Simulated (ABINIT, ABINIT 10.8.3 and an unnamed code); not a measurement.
## Do two plane-wave codes agree on AlAs (F-43m)?

Aim: repeat a many-body step on AlAs (F-43m) in a second program.

Main program and level: ABINIT 10.8.3 and the unnamed code; PBE and many-body steps on it, plane waves.

**1. Set-up**

The structure is cubic, space group F-43m (No. 216). Conventional cell: a = 5.661 Å, b = 5.661 Å, c = 5.661 Å, α = 90.00°, β = 90.00°, γ = 90.00°. Al has 4 As at 2.45 Å nearest. As has 4 Al at 2.45 Å nearest. Farther neighbours are not listed.

The cell and positions come from the Crystallography Open Database and are kept as given unless a step says otherwise.

**2. Empty states on the mesh, 6×6×6 mesh, 424 bands**

This step: ABINIT 10.8.3; DFT, PBE, plane waves, norm-conserving pseudopotentials.

The sums over transitions need many empty states on a uniform mesh; this step solves for them.

run.abi reads:

```
acell 3*1.0 Angstrom
rprim 
  0.000000000000 2.830400000000 2.830400000000
  2.830400000000 0.000000000000 2.830400000000
  2.830400000000 2.830400000000 -0.000000000000
ntypat 2
znucl 13 33
natom 2
typat 1 2
xred 
  0.000000000000 0.000000000000 0.000000000000
  0.250000000000 0.250000000000 0.250000000000
pp_dirpath "pseudos"
pseudos "Al.upf, As.upf"
ecut 38
ngkpt 6 6 6
nshiftk 1
shiftk 0 0 0
kptopt 1
chksymbreak 0
irdden 1
istwfk *1
nband 424
prtvol 0
optdriver 6
gwr_task "HDIAGO"
paral_kgb 0
occopt 1
indata_prefix "in"
outdata_prefix "out"
tmpdata_prefix "tmp"
```

Command:

```sh
$ OMP_NUM_THREADS=1 mpirun -n 4 abinit run.abi > log
```

Numbers of over 12 decimals in the logs are rounded to 6 here.

What it wrote:

```text
.Version 10.8.3 of ABINIT. v10.8.2 released Aug 2026.

 Symmetries : space group F-4 3 m (#216); Bravais cF (face-center cubic)
[... echo of the input left out ...]
== DATASET  1 ==================================================================
-   mpi_nproc: 4, omp_nthreads: 1 (-1 if OMP is not activated)

--- !DatasetInfo
iteration_state: {dtset: 1, }
dimensions: {natom: 2, nkpt: 16, mband: 424, nsppol: 1, nspinor: 1, nspden: 1, mpw: 3479, }
cutoff_energies: {ecut:  38.0, pawecutdg:  -1.0, }
[...]
Indirect band gap semiconductor
 Fundamental gap:     1.436 (eV)
   VBM:     3.572 (eV) at k: [ 0.0000E+00,  0.0000E+00,  0.0000E+00]
   CBM:     5.009 (eV) at k: [ 5.0000E-01,  5.0000E-01,  0.0000E+00]
 Direct gap:         2.045 (eV) at k: [ 0.0000E+00,  0.0000E+00,  0.0000E+00]

== END DATASET(S) ==============================================================
================================================================================

 -outvars: echo values of variables after computation  --------
           etotal      0.0000000000E+00
            nband         424
             nkpt          16
          spgroup         216
 [... the other variables as echoed above ...]

 Calculation completed.
```

Numbers from this step:

```
gap                                                           : 1.436 eV
k of the valence top                                          : 0, 0, 0
k of the conduction bottom                                    : 0.5, 0.5, 0
least direct gap                                              : 2.045 eV
k points computed                                             : 16
lowest point of the top converged band, above the valence top : 236.7813 eV
```

On this mesh the gap is 1.436 eV.

The density comes from a self-consistent run that is not shown.

**3. Screening, 6×6×6 mesh, 175 bands, screening to 212.2 eV**

The RPA dielectric matrix is built and inverted for each q.

This step: RPA screening on PBE, plane waves, norm-conserving pseudopotentials.

Edit run.abi of step 2 so:

```diff
@@ -20,10 +20,11 @@
 chksymbreak 0
-irdden 1
 istwfk *1
-nband 424
-prtvol 0
-optdriver 6
-gwr_task "HDIAGO"
-paral_kgb 0
 occopt 1
+irdwfk 1
+optdriver 3
+nband 175
+ecuteps 7.8
+inclvkb 2
+awtr 1
+symchi 1
 indata_prefix "in"
```

What it wrote:

```text
.Version 10.8.3 of ABINIT. v10.8.2 released Aug 2026.

 Symmetries : space group F-4 3 m (#216); Bravais cF (face-center cubic)
[... echo of the input left out ...]
== DATASET  1 ==================================================================
-   mpi_nproc: 4, omp_nthreads: 1 (-1 if OMP is not activated)

--- !DatasetInfo
iteration_state: {dtset: 1, }
dimensions: {natom: 2, nkpt: 16, mband: 175, nsppol: 1, nspinor: 1, nspden: 1, mpw: 3479, }
cutoff_energies: {ecut:  38.0, pawecutdg:  -1.0, }
electrons: {nelect:   1.80000000E+01, charge:   0.00000000E+00, occopt:   1.00000000E+00, tsmear:   1.00000000E-02, }

 SCREENING: Calculation of the susceptibility and dielectric matrices

 Based on a program developped by R.W. Godby, V. Olevano, G. Onida, and L. Reining.
 Incorporated in ABINIT by V. Olevano, G.-M. Rignanese, and M. Torrent.
.Using double precision arithmetic ; gwpc =  8

[... cell and pseudopotentials left out ...]
--------------------------------------------------------------------------------

 ==== K-mesh for the wavefunctions ====
 Number of points in the irreducible wedge :    16
[... list of points left out ...]
 Together with 24 symmetry operations and time-reversal symmetry
 yields   216 points in the full Brillouin Zone.

 ==== Q-mesh for the screening function ====
 Number of points in the irreducible wedge :    16
[... list of points left out ...]
 Together with 24 symmetry operations and time-reversal symmetry
 yields   216 points in the full Brillouin Zone.

 setmesh: FFT mesh size selected  =    32x   32x   32
          total number of points  =        32768

 vcoul_init : cutoff-mode = AUXILIARY_FUNCTION
 q-points for optical limit:   1
     1)      0.000010    0.000020    0.000030

- screening: taking advantage of time-reversal symmetry
- Maximum band index for partially occupied states nbvw = 9
- Remaining bands to be divided among processors   nbcw = 166
- Number of bands treated by each node ~41

 Number of electrons calculated from density =   18.0000; Expected =   18.0000
 average of density, n =  0.058817
 r_s =    1.5952
 omega_plasma =   23.3941 [eV]

 calculating chi0 at frequencies [eV] :
  1    0.000000E+00    0.000000E+00
  2    0.000000E+00    2.339413E+01

--------------------------------------------------------------------------------
  q-point number  1        q = ( 0.000000, 0.000000, 0.000000) [r.l.u.]
--------------------------------------------------------------------------------
[... chi0 elements left out ...]
 For q-point:  0.000010 0.000020 0.000030
  dielectric constant =  10.1410
  dielectric constant without local fields =  11.5039

  Average fulfillment of the sum rule on Im[epsilon] for q-point    1 :     82.30  [%]
[... wings left out ...]
  q-point number  2        q = ( 0.166667, 0.000000, 0.000000) [r.l.u.]
--------------------------------------------------------------------------------
[... chi0 elements left out ...]
  Average fulfillment of the sum rule on Im[epsilon] for q-point    2 :     98.97  [%]

 [... 14 further q-points ...]
```

Numbers from this step:

```
ε∞ with local fields, on this mesh, along the program's q direction : 10.14
the same without local fields                                       : 11.50
plasma frequency                                                    : 23.39 eV
plane waves in the screening matrix                                 : 331
```

Local fields lower ε∞ by 12 %.

**4. ABINIT, norm-conserving, Godby-Needs plasmon pole**

The self-energy is evaluated for the states that the input lists, and the levels follow from it, in one-shot runs by the linearised quasiparticle equation.

This step: G0W0 on PBE, plane waves, norm-conserving pseudopotentials.

Edit run.abi of step 3 so:

```diff
@@ -23,8 +23,17 @@
 irdwfk 1
-optdriver 3
+optdriver 4
 nband 175
+gwcalctyp 0
+ecutsigx 38
+symsigma 1
+nkptgw 2
+kptgw 
+  0.0000000000 0.0000000000 0.0000000000
+  0.5000000000 0.5000000000 0.0000000000
+bdgw 
+  7 13
+  8 11
 ecuteps 7.8
-inclvkb 2
-awtr 1
-symchi 1
+irdscr 1
+ppmodel 1
 indata_prefix "in"
```

What it wrote:

```text
.Version 10.8.3 of ABINIT. v10.8.2 released Aug 2026.

 Symmetries : space group F-4 3 m (#216); Bravais cF (face-center cubic)
[... echo of the input left out ...]
== DATASET  1 ==================================================================
-   mpi_nproc: 4, omp_nthreads: 1 (-1 if OMP is not activated)

--- !DatasetInfo
iteration_state: {dtset: 1, }
dimensions: {natom: 2, nkpt: 16, mband: 175, nsppol: 1, nspinor: 1, nspden: 1, mpw: 3479, }
cutoff_energies: {ecut:  38.0, pawecutdg:  -1.0, }
electrons: {nelect:   1.80000000E+01, charge:   0.00000000E+00, occopt:   1.00000000E+00, tsmear:   1.00000000E-02, }

 SIGMA: Calculation of the GW corrections

 Based on a program developped by R.W. Godby, V. Olevano, G. Onida, and L. Reining.
 Incorporated in ABINIT by V. Olevano, G.-M. Rignanese, and M. Torrent.
.Using double precision arithmetic ; gwpc =  8

[... cell and pseudopotentials left out ...]
--------------------------------------------------------------------------------

 ==== K-mesh for the wavefunctions ====
 Number of points in the irreducible wedge :    16
[... list of points left out ...]
 Together with 24 symmetry operations and time-reversal symmetry
 yields   216 points in the full Brillouin Zone.

 ==== Q-mesh for screening function ====
 Number of points in the irreducible wedge :    16
[... list of points left out ...]
 Together with 24 symmetry operations and time-reversal symmetry
 yields   216 points in the full Brillouin Zone.

 vcoul_init : cutoff-mode = AUXILIARY_FUNCTION
 q-points for optical limit:   1
     1)      0.000010    0.000020    0.000030
 setmesh: FFT mesh size selected  =    45x   45x   45
          total number of points  =        91125

 Number of electrons calculated from density =   18.0000; Expected =   18.0000
 average of density, n =  0.058817
 r_s =    1.5952
 omega_plasma =   23.3941 [eV]

 === KS Band Gaps ===
  >>>> For spin  1
   Minimum direct gap =   2.0450 [eV], located at k-point      :   0.0000  0.0000  0.0000
   Fundamental gap    =   1.4364 [eV], Top of valence bands at :   0.0000  0.0000  0.0000
                                       Bottom of conduction at :   0.5000  0.5000  0.0000
 SIGMA fundamental parameters:
 PLASMON POLE MODEL  1
 number of plane-waves for SigmaX                 3479
 number of plane-waves for SigmaC and W            331
 number of plane-waves for wavefunctions          3479
 number of bands                                   175
 number of independent spin polarizations            1
 number of spinorial components                      1
 number of k-points in IBZ                          16
 number of q-points in IBZ                          16
 number of symmetry operations                      24
 number of k-points in BZ                          216
 number of q-points in BZ                          216
 number of frequencies for dSigma/dE                 9
 frequency step for dSigma/dE [eV]                0.25
 number of omega for Sigma on real axis              0
 max omega for Sigma on real axis  [eV]           0.00
 zcut for avoiding poles [eV]                     0.10

 EPSILON^-1 parameters (SCR file):
 dimension of the eps^-1 matrix on file            331
 dimension of the eps^-1 matrix used               331
 number of plane-waves for wavefunctions          3479
 number of bands                                   175
 number of q-points in IBZ                          16
 number of frequencies                               2
 number of real frequencies                          1
 number of imag frequencies                          1

 matrix elements of self-energy operator (all in [eV])

 Perturbative Calculation

--- !SelfEnergy_ee
iteration_state: {dtset: 1, }
kpoint     : [   0.000,    0.000,    0.000, ]
spin       : 1
KS_gap     :    2.045
QP_gap     :    3.101
Delta_QP_KS:    1.056
data: !SigmaeeData |
     Band     E0 <VxcDFT>   SigX SigC(E0)      Z dSigC/dE  Sig(E)    E-E0       E
        7   3.572 -12.465 -15.110   1.161   0.782  -0.279 -13.626  -1.160   2.412
        8   3.572 -12.465 -15.110   1.161   0.782  -0.279 -13.626  -1.160   2.412
        9   3.572 -12.465 -15.110   1.161   0.782  -0.279 -13.626  -1.160   2.412
       10   5.617 -11.525  -7.852  -3.805   0.791  -0.264 -11.629  -0.105   5.513
       11   7.866  -9.431  -4.948  -4.362   0.780  -0.282  -9.336   0.095   7.961
       12   7.866  -9.431  -4.948  -4.362   0.780  -0.282  -9.336   0.095   7.961
       13   7.866  -9.431  -4.948  -4.362   0.780  -0.282  -9.336   0.095   7.961

--- !SelfEnergy_ee
iteration_state: {dtset: 1, }
kpoint     : [   0.500,    0.500,    0.000, ]
spin       : 1
KS_gap     :    3.609
QP_gap     :    4.684
Delta_QP_KS:    1.075
data: !SigmaeeData |
     Band     E0 <VxcDFT>   SigX SigC(E0)      Z dSigC/dE  Sig(E)    E-E0       E
        8   1.400 -11.210 -14.560   1.839   0.764  -0.308 -12.365  -1.154   0.245
        9   1.400 -11.210 -14.560   1.839   0.764  -0.308 -12.365  -1.154   0.245
       10   5.009  -8.331  -4.737  -3.693   0.800  -0.250  -8.411  -0.079   4.929
       11   5.873  -8.984  -5.211  -3.742   0.798  -0.253  -8.960   0.024   5.898

== END DATASET(S) ==============================================================
================================================================================

 -outvars: echo values of variables after computation  --------
           etotal      0.0000000000E+00
            nband         175
             nkpt          16
          spgroup         216
 [... the other variables as echoed above ...]

 Calculation completed.
```

This step gave:

- G0W0 gap on the points computed: 2.517 eV
- starting gap on the mesh: 1.436 eV
- k of the valence top: 0, 0, 0
- k of the conduction bottom: 0.5, 0.5, 0
- Z at the valence top: 0.782
- Z at the conduction bottom: 0.8
- least direct G0W0 gap on the computed points: 3.101 eV

The gap on the mesh goes from 1.44 eV to 2.52 eV, a correction of +1.08 eV.

**5. The unnamed code, norm-conserving, Godby-Needs plasmon pole**

This step: unnamed code; G0W0 on PBE, plane waves, norm-conserving pseudopotentials.

G0W0 replaces the xc potential by the self-energy, built once from these orbitals. Only a window of levels is corrected, while the sums run over the empty bands that the input names.

input.yaml reads:

```yaml
crystal:
  lattice:
    - [0.0, 2.8304, 2.8304]
    - [2.8304, 0.0, 2.8304]
    - [2.8304, 2.8304, 0.0]
  atoms:
    - { symbol: Al, position: [0.0, 0.0, 0.0] }
    - { symbol: As, position: [0.25, 0.25, 0.25] }
kpoints:
  mp_grid: { grid: [6, 6, 6] }
hamiltonian:
  xc: pbe
  pseudopotentials: { kind: nc, accuracy: standard }
scf:
  occupations: { method: fixed }
gw:
  n_empty_bands: 166
  ecut_chi: 212.25
  qp_bands: [v2, c2]
  qp_kpoints: [[0.0, 0.0, 0.0], [0.5, 0.5, 0.0]]
  screening: { model: godby_needs }
  pair_densities: pseudo
  plasmon_pole_fit_frequency: 23.3941
basis:
  ecutwfc: 1034.03
```

Command:

```sh
$ dft run input.yaml --threads 4 --pin off --max-ram 14745MiB --backend cpu --events-out ev --progress --plain --runs-dir out
```

What it wrote:

```text
Warning: basis.ecutwfc = 1034.03 eV is below the records' recommended 1142.878222 eV, and the density's cutoff is lower with it unless basis.ecutrho_ratio is high enough to keep the records' density cutoff: compare with a run at a higher cutoff
Engine: dft, aarch64-unknown-linux-gnu
Pseudopotentials: kind: nc
Pseudopotential: Al, nc, valence charge 3, recommended cutoff 544.227725 eV (normal), Al.nc.paw (PseudoDojo's, or run here from an input of PseudoDojo's; its table is named by hamiltonian.pseudopotentials.accuracy)
Pseudopotential: As, nc, valence charge 15, recommended cutoff 1142.878222 eV (normal), As.nc.paw (PseudoDojo's, or run here from an input of PseudoDojo's; its table is named by hamiltonian.pseudopotentials.accuracy)
Functional definition: PBE
  parameter kappa = 0.804
  parameter beta = 0.066725
  exchange = pbe_x(kappa = kappa, mu = beta*pi^2/3)
  correlation = pbe_c(beta = beta)
Crystal: 2 atoms, lattice volume = 45.350 Å³
Basis set: ecut = 1034.03 eV, 3479 PW (Γ)
Bands: 13, of which v1, the nominal top of the filled ones, is band 9 counted from 1 (8 counted from 0)
Symmetry: 24 space group operations
Space group: F-43m (ITA 216), of the structure as read, at distance tolerance 3.6e-5 Å
k-points: 16 of 216 (time reversal used)
Non-local potential: Al, projectors of the file, l = 0: 2, l = 1: 2, l = 2: 2
Non-local potential: As, projectors of the file, l = 0: 2, l = 1: 2, l = 2: 2
Initial density: superposition of atomic densities (chi_scale 0.1, normalization cell, long waves kept (reshape's long-wave potential 0.00 eV rms))
Initial wavefunctions: pseudopotential atomic-orbital guess
Functional: x = pbe(κ = 0.804, μ = 0.219515), c = pbe(β = 0.066725)
SCF iter   1: F=—  HF=-2950.364321 eV  |F-HF|=—  |Δ(HF+E_count)|=         —  Δρ=3.70e-2  dr2=6.57e-1  ethr=3.10e-3  ⟨swp⟩=4.6  Hψ=1077  notcnv=0  defer=25
preconditioner: auto → none  [insulator: Δε(μ)=1.791 eV  Ē_g=10.090 eV  n_scr=14 (ndim 8)  ℏωp=15.6 eV  f_vac=0.000  ε∞_Penn≈3.4]
SCF iter   2: F=—  HF=-2950.240399 eV  |F-HF|=—  |Δ(HF+E_count)|=   1.24e-1  Δρ=1.66e-2  dr2=9.55e-2  ethr=3.10e-3  ⟨swp⟩=1.9  Hψ=364  notcnv=0  defer=29
SCF iter   3: F=—  HF=-2950.233860 eV  |F-HF|=—  |Δ(HF+E_count)|=   6.54e-3  Δρ=4.12e-3  dr2=7.14e-3  ethr=5.31e-4  ⟨swp⟩=3.0  Hψ=389  notcnv=0  defer=27
SCF iter   4: F=—  HF=-2950.232908 eV  |F-HF|=—  |Δ(HF+E_count)|=   9.53e-4  Δρ=9.03e-4  dr2=1.15e-4  ethr=3.96e-5  ⟨swp⟩=2.0  Hψ=304  notcnv=0  defer=27
SCF iter   5: F=—  HF=-2950.232954 eV  |F-HF|=—  |Δ(HF+E_count)|=   4.60e-5  Δρ=6.78e-5  dr2=1.50e-6  ethr=6.39e-7  ⟨swp⟩=3.0  Hψ=382  notcnv=0  defer=27
SCF iter   6: F=-2950.232955 eV  HF=-2950.232955 eV  |F-HF|=2.35e-8  |Δ(HF+E_count)|=   1.44e-6  Δρ=1.08e-5  dr2=3.17e-8  ethr=5.56e-10  ⟨swp⟩=6.0  Hψ=1018  notcnv=0
SCF 1 converged in 6 iterations: F = -2950.232955 eV  dr2 = 3.17e-8
NSCF: frozen V_eff on 16 k-points
G₀W₀ screening: q 1/16
[... further progress lines ...]
NSCF: frozen V_eff on 1 k-points
NSCF: frozen V_eff on 1 k-points
SCF converged after 6 iterations
Free energy (F): -2950.232955 eV
Harris-Foulkes:  -2950.232955 eV  (|F-HF|=2.35e-8)
Internal energy: -2950.232955 eV  (E = F + TS)
E sigma→0 (E₀):  -2950.232955 eV
Fermi energy:    6.505468 eV
--- Per-component energies (eV) ---
  E_band       = -264.743883
  E_kinetic    = 2095.469361
  E_local      = -2521.557490  (includes V_loc(G=0)·N_el)
  E_nonlocal   = -1410.856999
  E_hartree    = 1019.373687
  E_xc         = -676.325455
  E_vxc        = -466.540186  (∫ρ·V_xc dr)
  E_ewald      = -1456.336059
  E_smearing   = -0.000000  (= −TS)
  E_closure    = -0.000000  (closes the sum)
  Σ components = -2950.232955   (vs F -2950.232955, Δ=0.00e0)
--- Band table (eV; the first three rows and the last of 16) ---
  k-point 0: bands = [... 5 lower, -5.3643, 6.5055, 6.5055, 6.5055, 8.5504, 10.7992, 10.7992, 10.7992]
  k-point 1: bands = [... 5 lower, -5.0966, 4.4092, 6.2426, 6.2426, 9.3269, 11.2357, 11.2357, 11.7019]
  k-point 2: bands = [... 5 lower, -4.4191, 2.0153, 5.8425, 5.8425, 8.8737, 11.3737, 11.3737, 14.0068]
  k-point 15: bands = [... 5 lower, -3.3756, 1.3173, 3.5720, 3.8178, 9.6786, 10.6276, 13.6334, 14.3460]
--- G₀W₀: ω_p = 23.3941 eV, 216 q-points, 166 empty bands' worth ---
  eigenvalues of the whole cell's RPA ε∞ on this k-mesh (on a slab, of 1 + 4πα/V) = 10.1129, 10.1129, 10.1129; static W/v taken at q = 0 is 0.098884
  GN-PPA: 7946826/22070649 pairs with Re ω̃² < 0 across q-mesh
  bands read: the sum over 175 bands ends inside a degenerate multiplet in 2 slots, whose members it reads at an even weight; the widest, k=0: bands 175 to 177 (counted from 1) at 1/3 each
    ik  band        ε_KS         Σx   Σc(E_QP)       V_xc       Z   E_QP_lin       E_QP  E_QP is
     0     8      6.5055   -15.1387     1.5213   -12.4654  0.7804     5.3443     5.3535  root
     0     9      6.5055   -15.1387     1.5213   -12.4654  0.7804     5.3443     5.3535  root
     0    10      8.5504    -7.8525    -3.8020   -11.5249  0.7901     8.4208     8.4206  root
     0    11     10.7992    -4.9530    -4.3674    -9.4314  0.7813    10.9104    10.9102  root
    12     8      4.3328   -14.5878     2.2219   -11.2105  0.7668     3.1652     3.1774  root
    12     9      4.3328   -14.5878     2.2219   -11.2105  0.7668     3.1652     3.1774  root
    12    10      7.9418    -4.7405    -3.6620    -8.3314  0.7991     7.8708     7.8707  root
    12    11      8.8066    -5.2159    -3.7409    -8.9840  0.7964     8.8338     8.8338  root
```

Elapsed: 70 s, on 4 threads; peak memory 1.2 GiB.

This step gave:

```
G0W0 gap on the points computed : 2.517 eV
starting gap on the mesh        : 1.436 eV
Z at the valence top            : 0.7804
Z at the conduction bottom      : 0.7991
k of the valence top            : 0, 0, 0
k of the conduction bottom      : 0, -0.5, -0.5
gap by the linearised equation  : 2.526 eV
```

Against G0W0 in ABINIT (6×6×6 mesh, 175 bands, screening to 212.2 eV, Godby-Needs plasmon pole), the gap moves by +0.0003 eV.

[end of part 1 of 2]

[Paths, hosts, dates, memory and timing lines, banners, echoed tables and standing remarks are left out of the program output.]

[Logs are printed without paths, hosts, clocks, repeated set-up lines and the standing remarks that a program may print on its own settings, such as how far it seeks lower states.]

[Runs of the session that timed out or met a known fault of the program may be left out.]

[Hosts, paths, dates, database ids (printed as entryN), source tags and the programs' standing remarks are cut or masked in the printed files.]

[G0W0 gaps are taken among the corrected bands and points alone; a level outside them can change the order at an edge.]

[Where the unnamed code stands beside ABINIT at settings called matched, ABINIT's density can come from a denser mesh and the files from another edition; pairs whose starting gaps differed by over 0.03 eV were left out, so agreement reads better than it is.]
